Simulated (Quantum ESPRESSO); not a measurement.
**Magnetic state of MgCr2O4 from several starts**

Wanted: the moments of MgCr2O4 and the energy of each order that was tried.

Method: PBE with U = 3.5 eV on Cr d (ortho-atomic projectors); plane waves with GBRV 1.5 PBE potentials, no spin-orbit coupling, in Quantum ESPRESSO 7.5.

**Measured values to reproduce.**

“Manifolds of magnetic ordered states and excitations in the almost Heisenberg pyrochlore antiferromagnet MgCr2O4” (2018, arxiv:1803.01703) reports for MgCr2O4, tetragonal distorted spinel, by neutron diffraction (single crystals, multidomain): moment (ordered moment per Cr, k2=(1 0 1/2) phase, equal k1 and k2 amounts …) 2.08 ± 0.03 μB [assumes equal k1 and k2 phase amounts; fitted structure models incompatible with …].

Report form: the programs' logs are mostly left out.

## (1) The starting structure

The structure is tetragonal, space group I4_1/amd (No. 141). Conventional cell: a = 5.892 Å, b = 5.892 Å, c = 8.317 Å, α = 90.00°, β = 90.00°, γ = 90.00°. Mg has 4 O at 1.93 Å nearest. Nearest to Cr lie 6 O at 2.01 Å. O has 1 Mg at 1.93 Å and 3 Cr at 2.01 Å nearest. Farther neighbours and most contacts between anions are not listed.

Coordinates:

```cif
data_structure
_symmetry_space_group_name_H-M 'P 1'
_symmetry_Int_Tables_number 1
_cell_length_a 5.8864
_cell_length_b 5.8864
_cell_length_c 5.8864
_cell_angle_alpha 119.937
_cell_angle_beta 119.937
_cell_angle_gamma 90.108
_cell_volume 144.36
loop_
_atom_site_label
_atom_site_type_symbol
_atom_site_fract_x
_atom_site_fract_y
_atom_site_fract_z
_atom_site_occupancy
Mg1 Mg 0.75000 0.25000 0.50000 1
Mg2 Mg 0.00000 0.00000 0.00000 1
Cr3 Cr 0.37500 0.62500 0.75000 1
Cr4 Cr 0.37500 0.12500 0.75000 1
Cr5 Cr 0.87500 0.62500 0.25000 1
Cr6 Cr 0.37500 0.62500 0.25000 1
O7 O 0.13480 0.86650 0.26830 1
O8 O 0.61650 0.84820 0.23170 1
O9 O 0.59820 0.86650 0.73170 1
O10 O 0.61650 0.38480 0.76830 1
O11 O 0.61520 0.38350 0.23170 1
O12 O 0.13350 0.86520 0.73170 1
O13 O 0.15180 0.38350 0.76830 1
O14 O 0.13350 0.40180 0.26830 1
```

The cell comes from the Crystallography Open Database.

## (2) Start 1: ferro ++++

The signs are those of the starting moments on the seeded atoms, the atoms that are given a moment.

Input file pw.in:

```
&CONTROL
  calculation = 'scf'
  prefix = 'pwscf'
  outdir = './tmp'
  pseudo_dir = './pseudo'
  disk_io = 'nowf'
/
&SYSTEM
  ibrav = 0
  celldm(1) = 8
  nat = 14
  ntyp = 3
  ecutwfc = 40
  ecutrho = 280
  nbnd = 86
  occupations = 'smearing'
  smearing = 'fd'
  degauss = 0.00734986
  nspin = 2
  starting_magnetization(1) = 0
  starting_magnetization(2) = 0.2143
  starting_magnetization(3) = 0
/
&ELECTRONS
  conv_thr = 2.8d-08
  electron_maxstep = 150
  mixing_beta = 0.3
/
ATOMIC_SPECIES
Mg     24.3050 mg_pbe_v1.4.uspp.F.UPF
Cr     51.9961 cr_pbe_v1.5.uspp.F.UPF
O      15.9990 o_pbe_v1.2.uspp.F.UPF
CELL_PARAMETERS alat
  -0.6958904643146    0.6958904643146    0.9822760963440
   0.6958904643146   -0.6958904643146    0.9822760963440
   0.6958904643146    0.6958904643146   -0.9822760963440
ATOMIC_POSITIONS crystal
Mg      0.7500000000    0.2500000000    0.5000000000
Mg      0.0000000000    0.0000000000    0.0000000000
Cr      0.3750000000    0.6250000000    0.7500000000
Cr      0.3750000000    0.1250000000    0.7500000000
Cr      0.8750000000    0.6250000000    0.2500000000
Cr      0.3750000000    0.6250000000    0.2500000000
O       0.1348000000    0.8665000000    0.2683000000
O       0.6165000000    0.8482000000    0.2317000000
O       0.5982000000    0.8665000000    0.7317000000
O       0.6165000000    0.3848000000    0.7683000000
O       0.6152000000    0.3835000000    0.2317000000
O       0.1335000000    0.8652000000    0.7317000000
O       0.1518000000    0.3835000000    0.7683000000
O       0.1335000000    0.4018000000    0.2683000000
K_POINTS automatic
8 8 8 0 0 0
HUBBARD {ortho-atomic}
U Cr-3d 3.5000
```

The run is started by

```console
> OMP_NUM_THREADS=1 mpirun -n 8 pw.x -nk 8 -in pw.in > pw.out
```

The job ended after 3.6 min (8 MPI ranks of Arm Neoverse V1, shared host; peak memory 2.2 GiB; 29 min of CPU time).

Spin moment in the atom's sphere by atom:

```
atom  spin moment in the atom's sphere (μB)
 Mg1                                   0.00
 Mg2                                   0.00
 Cr3                                   2.52
 Cr4                                   2.52
 Cr5                                   2.52
 Cr6                                   2.52
  O7                                  -0.02
  O8                                  -0.02
  O9                                  -0.02
 O10                                  -0.02
 O11                                  -0.02
 O12                                  -0.02
 O13                                  -0.02
 O14                                  -0.02
```

This step gave:

```yaml
smearing_term_ts: 2.44e-7 eV
magnetization: 12 μB
absolute_magnetization: 12.60 μB
final_state: ferromagnetic
```

## (3) Run 2 (antiferro ++−−)

Changes to pw.in since step 2:

```diff
@@ -11,6 +11,6 @@
   nat = 14
-  ntyp = 3
+  ntyp = 4
   ecutwfc = 40
   ecutrho = 280
-  nbnd = 86
+  nbnd = 80
   occupations = 'smearing'
@@ -21,3 +21,4 @@
   starting_magnetization(2) = 0.2143
-  starting_magnetization(3) = 0
+  starting_magnetization(3) = -0.2143
+  starting_magnetization(4) = 0
 /
@@ -30,3 +31,4 @@
 Mg     24.3050 mg_pbe_v1.4.uspp.F.UPF
-Cr     51.9961 cr_pbe_v1.5.uspp.F.UPF
+Cr1    51.9961 cr_pbe_v1.5.uspp.F.UPF
+Cr2    51.9961 cr_pbe_v1.5.uspp.F.UPF
 O      15.9990 o_pbe_v1.2.uspp.F.UPF
@@ -39,6 +41,6 @@
 Mg      0.0000000000    0.0000000000    0.0000000000
-Cr      0.3750000000    0.6250000000    0.7500000000
-Cr      0.3750000000    0.1250000000    0.7500000000
-Cr      0.8750000000    0.6250000000    0.2500000000
-Cr      0.3750000000    0.6250000000    0.2500000000
+Cr1     0.3750000000    0.6250000000    0.7500000000
+Cr1     0.3750000000    0.1250000000    0.7500000000
+Cr2     0.8750000000    0.6250000000    0.2500000000
+Cr2     0.3750000000    0.6250000000    0.2500000000
 O       0.1348000000    0.8665000000    0.2683000000
@@ -54,2 +56,3 @@
 HUBBARD {ortho-atomic}
-U Cr-3d 3.5000
+U Cr1-3d 3.5000
+U Cr2-3d 3.5000
```

Elapsed: 8.4 min, on 8 MPI ranks; peak memory 3.3 GiB.

Spin moment in the atom's sphere by atom:

```
atom  spin moment in the atom's sphere (μB)
 Mg1                                   0.00
 Mg2                                   0.00
 Cr3                                   2.49
 Cr4                                   2.49
 Cr5                                  -2.49
 Cr6                                  -2.49
  O7                                   0.01
  O8                                   0.01
  O9                                  -0.01
 O10                                  -0.01
 O11                                   0.01
 O12                                  -0.01
 O13                                  -0.01
 O14                                   0.01
```

Numbers from this step:

* smearing term TS: 1.12e-7 eV
* magnetization: 0 μB
* absolute magnetization: 12.62 μB
* final state: antiferromagnetic

## (4) Start 3: ferri +++−

Changes to pw.in since step 3:

```diff
@@ -14,3 +14,3 @@
   ecutrho = 280
-  nbnd = 80
+  nbnd = 83
   occupations = 'smearing'
@@ -43,3 +43,3 @@
 Cr1     0.3750000000    0.1250000000    0.7500000000
-Cr2     0.8750000000    0.6250000000    0.2500000000
+Cr1     0.8750000000    0.6250000000    0.2500000000
 Cr2     0.3750000000    0.6250000000    0.2500000000
```

It took 8.9 min on 8 MPI ranks; peak memory 3.4 GiB.

Spin moment in the atom's sphere by atom:

```
atom  spin moment in the atom's sphere (μB)
 Mg1                                   0.00
 Mg2                                   0.00
 Cr3                                   2.51
 Cr4                                   2.51
 Cr5                                   2.51
 Cr6                                  -2.48
  O7                                  -0.01
  O8                                  -0.01
  O9                                  -0.01
 O10                                  -0.02
 O11                                  -0.01
 O12                                  -0.02
 O13                                  -0.01
 O14                                  -0.01
```

Numbers from this step:

* smearing term TS: 1.54e-7 eV
* magnetization: 6 μB
* absolute magnetization: 12.62 μB
* final state: ferrimagnetic

## (5) The states side by side

An order is kept where moments of 0.15 μB or more survive with the typed signs; meshes match where a doubled cell samples the same k points as the first cell.

Ferrimagnetic means that a moment over 0.15 μB on a transition or rare-earth metal, induced ones included, opposes the net moment. Orders:

```
         start        final state  typed order kept  energy over the lowest (meV a seeded atom)  largest site moment (μB)  net moment (μB a cell of the first run)  mesh matched  CPU time (s)
    ferro ++++      ferromagnetic               yes                                        26.6                     2.524                                       12           yes          1722
antiferro ++--  antiferromagnetic               yes                                           0                     2.492                                        0           yes          4054
    ferri +++-      ferrimagnetic               yes                                       6.366                     2.508                                        6           yes          4255
```

## (6) Occupations of the corrected shells in the lowest state

Occupations of the Hubbard shells:

```
block  type  shell  spin  electrons             occupation numbers
    3   Cr1     3d    up      3.569  0.290 0.303 0.991 0.992 0.994
    3   Cr1     3d  down     0.5673  0.055 0.055 0.056 0.198 0.204
    4   Cr1     3d    up      3.569  0.290 0.303 0.991 0.992 0.994
    4   Cr1     3d  down     0.5673  0.055 0.055 0.056 0.198 0.204
    5   Cr2     3d    up     0.5673  0.055 0.055 0.056 0.198 0.204
    5   Cr2     3d  down      3.569  0.290 0.303 0.991 0.992 0.994
    6   Cr2     3d    up     0.5673  0.055 0.055 0.056 0.198 0.204
    6   Cr2     3d  down      3.569  0.290 0.303 0.991 0.992 0.994
```

## (7) Summary of results

```json
{
 "lowest state found": "antiferromagnetic (from antiferro ++--)",
 "largest site moment": "2.49 μB",
 "next state with moments": "ferrimagnetic, 6.37 meV a seeded atom higher"
}
```

**Reading.** This is the lowest of 3 collinear or spinless starts, no proof of the ground state. A computed site moment is spin alone and hangs on the region that is counted: the program's spheres do not touch and miss the tail of the moment. Measured moments hold any orbital part as well, and belong to the order of the sample, which need not be the order of this run. Energies are free energies at an electronic temperature of 1160 K, which lowers moments and differences where the moments are itinerant.

Calculation against experiment:

| quantity | measured | in the sphere | projected shell |
| --- | --- | --- | --- |
| moment (Cr) (μB) | 2.08 | 2.49 (+19.8 %) | 3.00 (+44.3 %) |

Measured values from arxiv:1803.01703 (2018).

How well it matches: For the moment, of the levels listed nearest comes in the sphere (+19.8 %) and farthest projected shell (+44.3 %). No cell relaxation is part of this session.

[Logs and program files are shortened in this print: banners, set-up blocks, solver, clock and traceback lines can be left out without a mark of their own.]

[Logs are printed without paths, hosts, clocks, repeated set-up lines and the standing remarks that a program may print on its own settings, such as how far it seeks lower states.]

[Hosts, paths, dates, database ids (printed as entryN), source tags and the programs' standing remarks are cut or masked in the printed files.]

[Where a cell is said to come from a database of computed structures, the database is the Materials Project.]
